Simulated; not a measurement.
# S_O in SrO (Fm-3m), charge −1

Wanted: the geometry of S_O at charge −1 in SrO (Fm-3m), and the states that it brings. We take a cell of 54 host atoms with 1 O taken out and 1 S put in.

Program: an electronic-structure code. Level of theory: plane-wave PAW DFT, r2SCAN; relaxation and single points of a defect supercell at fixed charge in a uniform background. Results are calculated unless marked as measured.

## Step 1: Starting point

The cell holds 54 atoms: 27 Sr, 26 O and 1 S. Its edges and angles: a = 10.947 Å, b = 10.947 Å, c = 10.947 Å, α = 60.0°, β = 60.0°, γ = 60.0°. It derives from SrO (space group Fm-3m). Nearest the centre at fractional (0.667, 0.667, 0.333): S52 at 0.00 Å, Sr27 at 2.58 Å, Sr33 at 2.58 Å, Sr31 at 2.58 Å, Sr43 at 2.58 Å, Sr45 at 2.58 Å, Sr49 at 2.58 Å, O46 at 3.65 Å. The cell carries charge −1.

Coordinates:

```xyz
54
Lattice="0.0000 7.7404 7.7404 7.7404 0.0000 7.7404 7.7404 7.7404 0.0000" Properties=species:S:1:pos:R:3 pbc="T T T"
Sr    2.5801    2.5801    2.5801
O     0.0000    0.0000    0.0000
Sr    5.1603    5.1603    2.5801
O     2.5801    2.5801    0.0000
Sr    7.7404    7.7404    2.5801
O     5.1603    5.1603    0.0000
Sr    5.1603    2.5801    5.1603
O     2.5801    0.0000    2.5801
Sr    7.7404    5.1603    5.1603
O     5.1603    2.5801    2.5801
Sr   10.3205    7.7404    5.1603
O     7.7404    5.1603    2.5801
Sr    7.7404    2.5801    7.7404
O     5.1603    0.0000    5.1603
Sr   10.3205    5.1603    7.7404
O     7.7404    2.5801    5.1603
Sr   12.9007    7.7404    7.7404
O    10.3205    5.1603    5.1603
Sr    2.5801    5.1603    5.1603
O     0.0000    2.5801    2.5801
Sr    5.1603    7.7404    5.1603
O     2.5801    5.1603    2.5801
Sr    7.7404   10.3205    5.1603
O     5.1603    7.7404    2.5801
Sr    5.1603    5.1603    7.7404
O     2.5801    2.5801    5.1603
Sr    7.7404    7.7404    7.7404
O     5.1603    5.1603    5.1603
Sr   10.3205   10.3205    7.7404
O     7.7404    7.7404    5.1603
Sr    7.7404    5.1603   10.3205
O     5.1603    2.5801    7.7404
Sr   10.3205    7.7404   10.3205
O     7.7404    5.1603    7.7404
Sr   12.9007   10.3205   10.3205
O    10.3205    7.7404    7.7404
Sr    2.5801    7.7404    7.7404
O     0.0000    5.1603    5.1603
Sr    5.1603   10.3205    7.7404
O     2.5801    7.7404    5.1603
Sr    7.7404   12.9007    7.7404
O     5.1603   10.3205    5.1603
Sr    5.1603    7.7404   10.3205
O     2.5801    5.1603    7.7404
Sr    7.7404   10.3205   10.3205
O     5.1603    7.7404    7.7404
Sr   10.3205   12.9007   10.3205
O     7.7404   10.3205    7.7404
Sr    7.7404    7.7404   12.9007
O     5.1603    5.1603   10.3205
Sr   10.3205   10.3205   12.9007
S     7.7404    7.7404   10.3205
Sr   12.9007   12.9007   12.9007
O    10.3205   10.3205   10.3205
```

The host's dielectric constants go in as inputs: 3.86 for the electrons alone, 21.43 with the ions, computed on the host (DFPT, PBEsol, on the r2SCAN cell), and a cell off the functional's own equilibrium shifts the ionic part.

The cell's shortest repeat is 10.9 Å.

The total moment is held at 1 μB.

## Step 2: Relaxing the atoms, r2SCAN

Random displacements of about 0.05 Å break the site symmetry at the start, so that the relaxation can reach a distorted minimum if there is one. Forces are taken at one point at (¼, ¼, ¼). The cell holds 1 electron more than the neutral one, with a uniform background that keeps it neutral on the whole. The electron count is odd, so at least one spin is unpaired; this run locks the moment at 1 μB.

File qm1_M1.relax/input.yaml:

```yaml
crystal:
  lattice:
    - [0.0, 2.58013597, 2.58013597]
    - [2.58013597, 0.0, 2.58013597]
    - [2.58013597, 2.58013597, 0.0]
  atoms:
    - { symbol: Sr, position: [0.5, 0.5, 0.5] }
    - { symbol: O, position: [0.0, 0.0, 0.0] }
  supercell: [3, 3, 3]
  defects: [{ substitution: { at: 51, symbol: S } }]
total_charge: -1
basis:
  ecutwfc: 500
  xc_grid: 2
hamiltonian:
  xc: r2scan
  pseudopotentials: { kind: paw, paw: { folder: soft_1 } }
kpoints:
  mp_grid: { grid: [1, 1, 1], shift: [0.25, 0.25, 0.25] }
magnetization:
  spin_polarized: true
  initial_magnetization: 1
  spin_locking: { lock_magnetization: hard }
scf:
  occupations: { method: fixed }
  max_iter: 100
output:
  forces: true
  charged_corrections: { epsilon: 3.86, static_epsilon: 21.43 }
relax:
  f_tol: 0.02
  max_steps: 80
  random_displacement: { amplitude: 0.05, seed: 6337 }
checkpoint:
  write: "../qm1_M1.relax.run"
  compress: false
  write_wavefunctions: true
  write_every: 100000
```

Command:

```bash
$ dft run input.yaml --threads 4 --pin off --max-ram 15073MiB --backend cpu --events-out ev --progress --plain --runs-dir out
```

Numbers of over 12 decimals in the logs are rounded to 6 here.

The program printed:

```text
[... repeated set-up lines and file paths are left out, and long positions are rounded to six places ...]
Warning: This run holds its total moment fixed (magnetization.spin_locking.lock_magnetization: hard) and mixes its density by anderson or broyden (scf.mixing.algorithm, typed or taken by auto). [...]
Engine: dft, aarch64-unknown-linux-gnu
Pseudopotentials: kind: paw
Pseudopotential: Sr, paw, valence charge 10, recommended cutoff 500 eV (meta_gga), soft_1/Sr.paw
Pseudopotential: O, paw, valence charge 6, recommended cutoff 500 eV (meta_gga), soft_1/O.paw
Pseudopotential: S, paw, valence charge 6, recommended cutoff 500 eV (meta_gga), soft_1/S.paw
Functional definition: r2SCAN
  parameter k0 = 0.174
  parameter k1 = 0.065
  parameter a1 = 4.9479
  exchange = r2scan_x(k0 = k0, k1 = k1, a1 = a1)
  correlation = r2scan_c
Crystal: 54 atoms, lattice volume = 927.516 Å³
Basis set: ecut = 500 eV, 23505 PW (Γ), exchange–correlation on 160×160×160 points (8 copies of the dense FFT grid, shifted against one another)
Bands: 271, of which v1, the nominal top of the filled ones, is band 217 counted from 1 (216 counted from 0)
Symmetry: 1 space group operations
k-points: 1
Non-local potential: Sr, projectors of the file, l = 0: 3, l = 1: 2, l = 2: 2
Non-local potential: O, projectors of the file, l = 0: 2, l = 1: 2, l = 2: 1
Non-local potential: S, projectors of the file, l = 0: 2, l = 1: 2, l = 2: 1
PAW form: soft (Blöchl's): semilocal exchange-correlation on the pseudo side does not see the compensation charge
PAW frozen core: Sr, regenerated for the run's functional (the file was generated under x = pbe(κ = 0.804, μ = 0.219515), c = pbe(β = 0.066725))
PAW frozen core: O, regenerated for the run's functional (the file was generated under x = pbe(κ = 0.804, μ = 0.219515), c = pbe(β = 0.066725))
PAW frozen core: S, regenerated for the run's functional (the file was generated under x = pbe(κ = 0.804, μ = 0.219515), c = pbe(β = 0.066725))
PAW one-centre angular grid: Sr, 302 points (default); XC on 160 Gauss nodes
PAW one-centre angular grid: O, 302 points (default); XC on 160 Gauss nodes
PAW one-centre angular grid: S, 302 points (default); XC on 160 Gauss nodes
Initial density: superposition of atomic densities (chi_scale 0.1, normalization cell, long waves kept (reshape's long-wave potential 0.14 eV rms))
Starting moments: Σ|m| = 1 μB on 54 of 54 sites
Initial wavefunctions: pseudopotential atomic-orbital guess
Functional: x = r2scan, c = r2scan; τ floored in thin density (d = 2e-4 eV/Å³)
SCF iter   1: F=—  HF=-111757.148990 eV  |F-HF|=—  |Δ(HF+E_count)|=         —  Δρ=4.08e-2 (↑4.08e-2 ↓4.01e-2)  dr2=5.42e1  dr2_τ=5.17e-1  dr2_m=2.16e-2  M=1.000 μB ∫|m|=1.027 μB  β_m=1.20  ethr=3.10e-3  ⟨swp⟩=11.0  Hψ=2680  notcnv=0  defer=104
preconditioner: auto → Resta (q_TF=auto, 2.403 Å⁻¹)  ε∞=3.2  [insulator: Δε(μ)=0.045 eV  Ē_g=16.000 eV  n_scr=228 (ndim 8)  ℏωp=23.7 eV  f_vac=0.000  ε∞_Penn≈3.2]
spin=Collinear: Resta preconditioning applied to the charge; magnetization (m = ρ↑ − ρ↓) channel mixes plain (no charge-response kernel on spin).
SCF iter   2: F=—  HF=-111752.545042 eV  |F-HF|=—  |Δ(HF+E_count)|=    4.60e0  Δρ=1.56e-2 (↑1.55e-2 ↓1.56e-2)  dr2=1.06e1  dr2_τ=2.02e-1  dr2_m=1.45e-3  M=1.000 μB ∫|m|=1.126 μB  β_m=1.20  ethr=3.10e-3  ⟨swp⟩=6.5  Hψ=1152  notcnv=0  defer=105  κ⁻¹=1.0e0(r=1)
SCF iter   3: F=—  HF=-111752.779924 eV  |F-HF|=—  |Δ(HF+E_count)|=   2.35e-1  Δρ=9.85e-3 (↑9.84e-3 ↓9.85e-3)  dr2=4.59e0  dr2_τ=3.44e-2  dr2_m=5.45e-4  M=1.000 μB ∫|m|=1.125 μB  β_m=1.20  ethr=2.45e-3  ⟨swp⟩=5.5  Hψ=601  notcnv=0  defer=107  κ⁻¹=3.3e-2(r=2)
SCF iter   4: F=—  HF=-111754.068419 eV  |F-HF|=—  |Δ(HF+E_count)|=    1.29e0  Δρ=3.85e-3 (↑3.85e-3 ↓3.84e-3)  dr2=6.40e-1  dr2_τ=4.79e-3  dr2_m=3.42e-4  M=1.000 μB ∫|m|=1.129 μB  β_m=1.20  ethr=1.06e-3  ⟨swp⟩=6.0  Hψ=612  notcnv=0  defer=108  κ⁻¹=7.0e-3(r=3)
SCF iter   5: F=—  HF=-111754.204775 eV  |F-HF|=—  |Δ(HF+E_count)|=   1.36e-1  Δρ=2.11e-3 (↑2.11e-3 ↓2.04e-3)  dr2=1.82e-1  dr2_τ=1.92e-3  dr2_m=4.05e-4  M=1.000 μB ∫|m|=1.123 μB  β_m=1.20  ethr=1.48e-4  ⟨swp⟩=7.5  Hψ=933  notcnv=0  defer=105  κ⁻¹=7.3e-4(r=4)
SCF iter   6: F=—  HF=-111754.222560 eV  |F-HF|=—  |Δ(HF+E_count)|=   1.78e-2  Δρ=9.57e-4 (↑9.57e-4 ↓9.24e-4)  dr2=3.45e-2  dr2_τ=9.36e-4  dr2_m=6.00e-4  M=1.000 μB ∫|m|=1.133 μB  β_m=1.20  ethr=4.20e-5  ⟨swp⟩=9.0  Hψ=876  notcnv=0  defer=107  κ⁻¹=2.2e-4(r=5)
SCF iter   7: F=—  HF=-111754.227268 eV  |F-HF|=—  |Δ(HF+E_count)|=   4.71e-3  Δρ=5.50e-4 (↑5.50e-4 ↓5.36e-4)  dr2=1.33e-2  dr2_τ=1.21e-4  dr2_m=7.80e-5  M=1.000 μB ∫|m|=1.141 μB  β_m=1.20  ethr=7.97e-6  ⟨swp⟩=7.0  Hψ=700  notcnv=0  defer=105  κ⁻¹=1.3e-4(r=6)
SCF iter   8: F=—  HF=-111754.229671 eV  |F-HF|=—  |Δ(HF+E_count)|=   2.40e-3  Δρ=3.08e-4 (↑2.85e-4 ↓3.08e-4)  dr2=3.74e-3  dr2_τ=4.40e-5  dr2_m=4.88e-5  M=1.000 μB ∫|m|=1.142 μB  β_m=1.20  ethr=3.07e-6  ⟨swp⟩=6.0  Hψ=788  notcnv=0  defer=105  κ⁻¹=4.8e-5(r=7)
SCF iter   9: F=—  HF=-111754.232535 eV  |F-HF|=—  |Δ(HF+E_count)|=   2.86e-3  Δρ=1.88e-4 (↑1.88e-4 ↓1.63e-4)  dr2=1.67e-3  dr2_τ=1.21e-5  dr2_m=2.62e-5  M=1.000 μB ∫|m|=1.140 μB  β_m=1.20  ethr=8.65e-7  ⟨swp⟩=3.5  Hψ=878  notcnv=0  defer=105  κ⁻¹=1.2e-5(r=8)
SCF iter  10: F=—  HF=-111754.232657 eV  |F-HF|=—  |Δ(HF+E_count)|=   1.22e-4  Δρ=1.33e-4 (↑1.33e-4 ↓1.09e-4)  dr2=6.88e-4  dr2_τ=5.21e-6  dr2_m=9.62e-6  M=1.000 μB ∫|m|=1.139 μB  β_m=1.20  ethr=3.86e-7  ⟨swp⟩=4.5  Hψ=851  notcnv=0  defer=105  κ⁻¹=2.5e-5(r=8)
SCF iter  11: F=—  HF=-111754.232642 eV  |F-HF|=—  |Δ(HF+E_count)|=   1.52e-5  Δρ=7.89e-5 (↑7.89e-5 ↓7.73e-5)  dr2=2.15e-4  dr2_τ=2.61e-6  dr2_m=2.40e-6  M=1.000 μB ∫|m|=1.140 μB  β_m=1.20  ethr=1.59e-7  ⟨swp⟩=5.0  Hψ=812  notcnv=0  defer=105  κ⁻¹=2.1e-5(r=8)
SCF iter  12: F=—  HF=-111754.232712 eV  |F-HF|=—  |Δ(HF+E_count)|=   6.99e-5  Δρ=3.37e-5 (↑3.37e-5 ↓3.25e-5)  dr2=3.28e-5  dr2_τ=5.63e-7  dr2_m=2.92e-6  M=1.000 μB ∫|m|=1.141 μB  β_m=1.20  ethr=4.98e-8  ⟨swp⟩=4.5  Hψ=810  notcnv=0  defer=105  κ⁻¹=6.2e-5(r=8)
SCF iter  13: F=—  HF=-111754.232724 eV  |F-HF|=—  |Δ(HF+E_count)|=   1.16e-5  Δρ=2.72e-5 (↑2.72e-5 ↓1.73e-5)  dr2=2.07e-5  dr2_τ=1.81e-7  dr2_m=1.55e-6  M=1.000 μB ∫|m|=1.140 μB  β_m=1.20  ethr=2.31e-9  ⟨swp⟩=9.0  Hψ=2105  notcnv=0  κ⁻¹=3.9e-5(r=8)
SCF iter  14: F=—  HF=-111754.232725 eV  |F-HF|=—  |Δ(HF+E_count)|=   1.91e-6  Δρ=1.55e-5 (↑1.55e-5 ↓1.15e-5)  dr2=7.10e-6  dr2_τ=7.10e-8  dr2_m=3.23e-7  M=1.000 μB ∫|m|=1.140 μB  β_m=1.20  ethr=2.31e-9  ⟨swp⟩=5.0  Hψ=1982  notcnv=0  κ⁻¹=9.5e-5(r=8)
[...]
SCF iter   5: F=—  HF=-111756.209129 eV  |F-HF|=—  |Δ(HF+E_count)|=   1.75e-3  Δρ=9.25e-6 (↑8.91e-6 ↓9.25e-6)  dr2=3.15e-6  dr2_τ=3.52e-8  dr2_m=1.50e-8  M=1.000 μB ∫|m|=1.155 μB  β_m=1.20  ethr=5.99e-9  ⟨swp⟩=2.0  Hψ=776  notcnv=0  defer=93  κ⁻¹=7.3e-4(r=4)
SCF iter   6: F=—  HF=-111756.209129 eV  |F-HF|=—  |Δ(HF+E_count)|=   1.37e-7  Δρ=4.54e-6 (↑4.50e-6 ↓4.54e-6)  dr2=7.45e-7  dr2_τ=6.88e-9  dr2_m=9.25e-9  M=1.000 μB ∫|m|=1.155 μB  β_m=1.20  ethr=7.26e-10  ⟨swp⟩=2.0  Hψ=776  notcnv=0  defer=93  κ⁻¹=1.8e-4(r=5)
SCF iter   7: F=—  HF=-111756.209129 eV  |F-HF|=—  |Δ(HF+E_count)|=   1.21e-7  Δρ=2.41e-6 (↑2.41e-6 ↓1.98e-6)  dr2=1.42e-7  dr2_τ=1.47e-9  dr2_m=1.38e-8  M=1.000 μB ∫|m|=1.155 μB  β_m=1.20  ethr=1.72e-10  ⟨swp⟩=2.5  Hψ=908  notcnv=0  defer=93  κ⁻¹=7.4e-5(r=6)
SCF iter   8: F=—  HF=-111756.209129 eV  |F-HF|=—  |Δ(HF+E_count)|=   3.78e-8  Δρ=1.22e-6 (↑1.17e-6 ↓1.22e-6)  dr2=3.07e-8  dr2_τ=5.49e-10  dr2_m=9.33e-10  M=1.000 μB ∫|m|=1.155 μB  β_m=1.20  ethr=2.31e-11  ⟨swp⟩=4.5  Hψ=1742  notcnv=0  κ⁻¹=1.1e-5(r=7)
SCF iter   9: F=—  HF=-111756.209129 eV  |F-HF|=—  |Δ(HF+E_count)|=   4.26e-9  Δρ=8.88e-7 (↑8.88e-7 ↓7.81e-7)  dr2=1.37e-8  dr2_τ=2.64e-10  dr2_m=4.37e-10  M=1.000 μB ∫|m|=1.155 μB  β_m=1.20  ethr=7.08e-12  ⟨swp⟩=3.0  Hψ=1295  notcnv=0  κ⁻¹=2.2e-6(r=8)
SCF iter  10: F=-111756.209129 eV  HF=-111756.209129 eV  |F-HF|=1.89e-10  |Δ(HF+E_count)|=   4.58e-9  Δρ=2.21e-7 (↑2.21e-7 ↓2.11e-7)  dr2=1.09e-9  dr2_τ=2.23e-11  dr2_m=2.36e-11  M=1.000 μB ∫|m|=1.155 μB  ethr=3.17e-12  ⟨swp⟩=3.5  Hψ=1334  notcnv=0
SCF 6 converged in 10 iterations: F = -111756.209129 eV  dr2 = 1.09e-9
relax step   6: F+E_penalty+E_count = -111756.20912937 eV  Δ(F+E_penalty+E_count) = -5.910e-4 eV  max|allowed force component| = 1.075e-2 eV/Å  Δτ_max = 0.0032 Å  (10 SCF iters, accepted)
NSCF: frozen V_eff on 1 k-points
the band table was solved once a step of the walk had ended and its energy, with any forces and stress, was formed, with the checks that follow a solve (2884 applications of the Hamiltonian). They found nothing against the state; [...]
iter 1 solved again at ethr=1.00e-12 eV; its pass at ethr=3.10e-3 eV (dr2=1.21e-9 eV) is discarded
SCF iter   1: F=—  HF=-111756.209129 eV  |F-HF|=—  |Δ(HF+E_count)|=         —  Δρ=2.21e-7 (↑2.21e-7 ↓2.11e-7)  dr2=1.09e-9  dr2_τ=2.17e-11  dr2_m=2.36e-11  M=1.000 μB ∫|m|=1.155 μB  β_m=1.20  ethr=1.00e-12  ⟨swp⟩=2.0  Hψ=1931  notcnv=0
SCF iter   2: F=-111756.209129 eV  HF=-111756.209129 eV  |F-HF|=2.62e-10  |Δ(HF+E_count)|=    0.00e0  Δρ=1.67e-7 (↑1.67e-7 ↓1.54e-7)  dr2=7.73e-10  dr2_τ=1.06e-11  dr2_m=3.59e-12  M=1.000 μB ∫|m|=1.155 μB  ethr=1.00e-12  ⟨swp⟩=2.0  Hψ=698  notcnv=0
SCF 7 converged in 2 iterations: F = -111756.209129 eV  dr2 = 7.73e-10
NSCF: frozen V_eff on 1 k-points
the band table was solved once a step of the walk had ended and its energy, with any forces and stress, was formed, with the checks that follow a solve (1953 applications of the Hamiltonian). They found nothing against the state; [...]
SCF converged after 2 iterations
Stability not checked: this state was not tested for a lower state beside it, because the mixer in use, unlike msr1, does not test its closes by its own steps (another_mixer; see scf.mixing.algorithm and scf.lower_state_search)
Magnetization: 1.0000 μB (217.0000 up, 216.0000 down)
Absolute magnetization: 1.1479 μB (∫|ρ↑−ρ↓|, with the PAW one-centre terms)
Spin contamination: 0.0004 ħ² per cell (⟨S²⟩ above its minimum at these occupations)
Per-site moments (μB) at R_I (Å): [(0.00941639, 1.050523), (-0.000987944, 1.010968), (0.00941789, 1.050762), [... 51 left out ...]
Free energy (F): -111756.209129 eV
Harris-Foulkes:  -111756.209129 eV  (|F-HF|=2.62e-10)
Internal energy: -111756.209129 eV  (E = F + TS)
E sigma→0 (E₀):  -111756.209129 eV
Fermi energy:    11.733098 (↑ 11.733098, ↓ 7.628014) eV
--- Per-component energies (eV) ---
  E_band       = -1853.172428
  E_kinetic    = 10923.228945
  E_local      = -23731.710254  (includes V_loc(G=0)·N_el)
  E_nonlocal   = 7659.926309
  E_hartree    = 6334.936076
  E_xc         = -6456.435862
  E_vxc        = -7454.128464  (∫ρ·V_xc dr)
  E_paw        = -78114.556410  (= ΣΔE_a)
  E_vpaw       = -2344.900678  (= ΣTr[D̂ρ^β])
  E_aug_tail   = 0.007213  (compensation charges beyond the density's cutoff)
  E_vtau       = 424.532296  (kinetic-family band-sum trace: ∫τ·v_τ [+ j·A + Jᵃ·Aᵃ] dr)
  E_ewald      = -28366.721933
  E_core_change = -4.883213  (= ΣΔE_core)
  E_smearing   = -0.000000  (= −TS)
  E_closure    = -0.000000  (closes the sum)
  E_deformation_potential = -18.724792  (in the stress; not in F)
  Σ components = -111756.209129   (vs F -111756.209129, Δ=0.00e0)
--- Forces (eV/Å), atoms counted from 1 ---
  atom   1  Sr     0.00691980     0.00339718    -0.00661472
  atom   2  O      0.00469061    -0.00165258     0.00541791
  [... 24 atoms left out ...]
  atom  27  Sr     0.00494585    -0.00094692    -0.00574233
  [... 3 atoms left out ...]
  atom  31  Sr     0.00001582    -0.00228370     0.00334697
  [... 1 atom left out ...]
  atom  33  Sr    -0.00215445     0.00475311    -0.00517762
  [... 2 atoms left out ...]
  atom  36  O      0.00254463    -0.00226110     0.00592965
  [... 6 atoms left out ...]
  atom  43  Sr     0.00372114     0.00887447    -0.00354449
  [... 1 atom left out ...]
  atom  45  Sr    -0.00958592     0.00580192    -0.00117195
  [... 2 atoms left out ...]
  atom  48  O      0.00132261     0.00169455     0.00006007
  atom  49  Sr     0.00726003    -0.00610807     0.00204449
  [... 2 atoms left out ...]
  atom  52  S      0.00058170    -0.00011406     0.00083285
  [... 1 atom left out ...]
  atom  54  O      0.00244888    -0.00469151     0.00623272
  max |Σ_I F_I| component: 6.13e-4 eV/Å
--- Charged-cell corrections in eV (Makov–Payne, q = -1.000 e, ε = 21.430) ---
  F (periodic)     = -111756.209129  (uncorrected; the corrections below are reported, never added to it)
  E_corr1          = +0.099502  (monopole, q²α_M/2εL)
  F Makov-Payne    = -111756.109627  (F + E_corr1; no measured alignment; for a localised charge, not one spread in a band: unchecked)
  no potential alignment in this run, which stands beside a crystal: run the host's input off dft write-host-input, and read the two finished runs by dft place-levels (neither reads a slab, a wire or a sheet, whose cell leaves a vacuum)
--- Band table (eV) ---
  k-point 0 ↑: bands = ["-25.7357", "-25.6802", "-25.6736", "-25.6660", [... 263 left out ...] "15.6093", "15.6258", "15.9213", "15.9961"]
  k-point 0 ↓: bands = ["-25.7246", "-25.6692", "-25.6619", "-25.6542", [... 263 left out ...] "15.6387", "15.6510", "15.9491", "16.0263"]
--- Relaxed structure (6 steps of the walk, 5 accepted, 0 SCFs on fresh bases) ---
  F+E_penalty+E_count = -111756.20912937 eV   max|allowed force component| = 1.075e-2 eV/Å
  atoms:
    - { symbol: Sr, position: [0.167417, 0.166497, 0.166881] }
    - { symbol: O, position: [0.002498, 0.003968, -0.003494] }
    [... 24 atoms left out ...]
    - { symbol: Sr, position: [0.489957, 0.488676, 0.510807] }
    [... 3 atoms left out ...]
    - { symbol: Sr, position: [0.488435, 0.845287, 0.155708] }
    [... 1 atom left out ...]
    - { symbol: Sr, position: [0.488847, 0.845957, 0.509787] }
    [... 2 atoms left out ...]
    - { symbol: O, position: [0.330009, 0.667037, 0.669856] }
    [... 6 atoms left out ...]
    - { symbol: Sr, position: [0.845123, 0.490156, 0.154087] }
    [... 1 atom left out ...]
    - { symbol: Sr, position: [0.844021, 0.489305, 0.511388] }
    [... 2 atoms left out ...]
    - { symbol: O, position: [0.667014, 0.330770, 0.669212] }
    - { symbol: Sr, position: [0.845732, 0.844114, 0.154706] }
    [... 2 atoms left out ...]
    - { symbol: S, position: [0.667004, 0.667207, 0.332783] }
    [... 1 atom left out ...]
    - { symbol: O, position: [0.666846, 0.667800, 0.669214] }
```

The job ended after 5.9 min (4 threads of Arm Neoverse V1, shared host; peak memory 3.8 GiB; 23 min of CPU time).

The steps of the relaxation:

| step | energy less that of the first step (eV) | largest force component (eV/Å) |
| --- | --- | --- |
| 1 | 0.0000 | 3.6151 |
| 2 | -1.7586 | 0.3525 |
| 3 | -1.9675 | 0.0955 |
| 4 | -1.9539 | 0.1686 |
| 5 | -1.9758 | 0.0197 |
| 6 | -1.9764 | 0.0107 |

Relaxation step 4 was tried and not accepted.

The atoms that moved most (Å, from the sites as typed, ahead of the random displacement, the mean shift of all atoms taken out):

| atom | dx | dy | dz | length |
| --- | --- | --- | --- | --- |
| Sr33 | 0.174 | -0.009 | 0.005 | 0.174 |
| Sr43 | -0.173 | -0.005 | 0.008 | 0.174 |
| Sr31 | 0.008 | -0.173 | -0.004 | 0.173 |
| Sr49 | -0.009 | 0.005 | 0.173 | 0.173 |
| Sr45 | 0.005 | 0.172 | -0.007 | 0.173 |
| Sr27 | -0.004 | 0.008 | -0.172 | 0.172 |
| O8 | -0.044 | 0.007 | -0.005 | 0.045 |
| O24 | 0.044 | 0.005 | -0.006 | 0.045 |

The largest force component ends at 0.0107 eV/Å, within the tolerance of 0.02 eV/Å. The energy fell by 1.98 eV, counted from the randomly displaced start.

Neighbours of S52 at the end:

```csv
atom,distance (Å)
Sr27,2.752
Sr45,2.753
Sr49,2.753
Sr31,2.753
Sr43,2.754
Sr33,2.754
O22,3.683
O48,3.683
O14,3.683
O16,3.684
O46,3.684
O50,3.685
O34,3.685
O54,3.685
O40,3.685
O38,3.687
```

(Part 1 of 2 ends here.)

[Logs are printed without paths, hosts, clocks, repeated set-up lines and the standing remarks that a program may print on its own settings, such as how far it seeks lower states.]

[Hosts, paths, dates, database ids (printed as entryN), source tags and the programs' standing remarks are cut or masked in the printed files.]

[A defect's name tells the site on which it was built; relaxed atoms can leave that site.]

[For some hosts the program warned that the k-mesh of the response run may be too coarse for force constants and the static dielectric constant; such warnings are not shown here.]
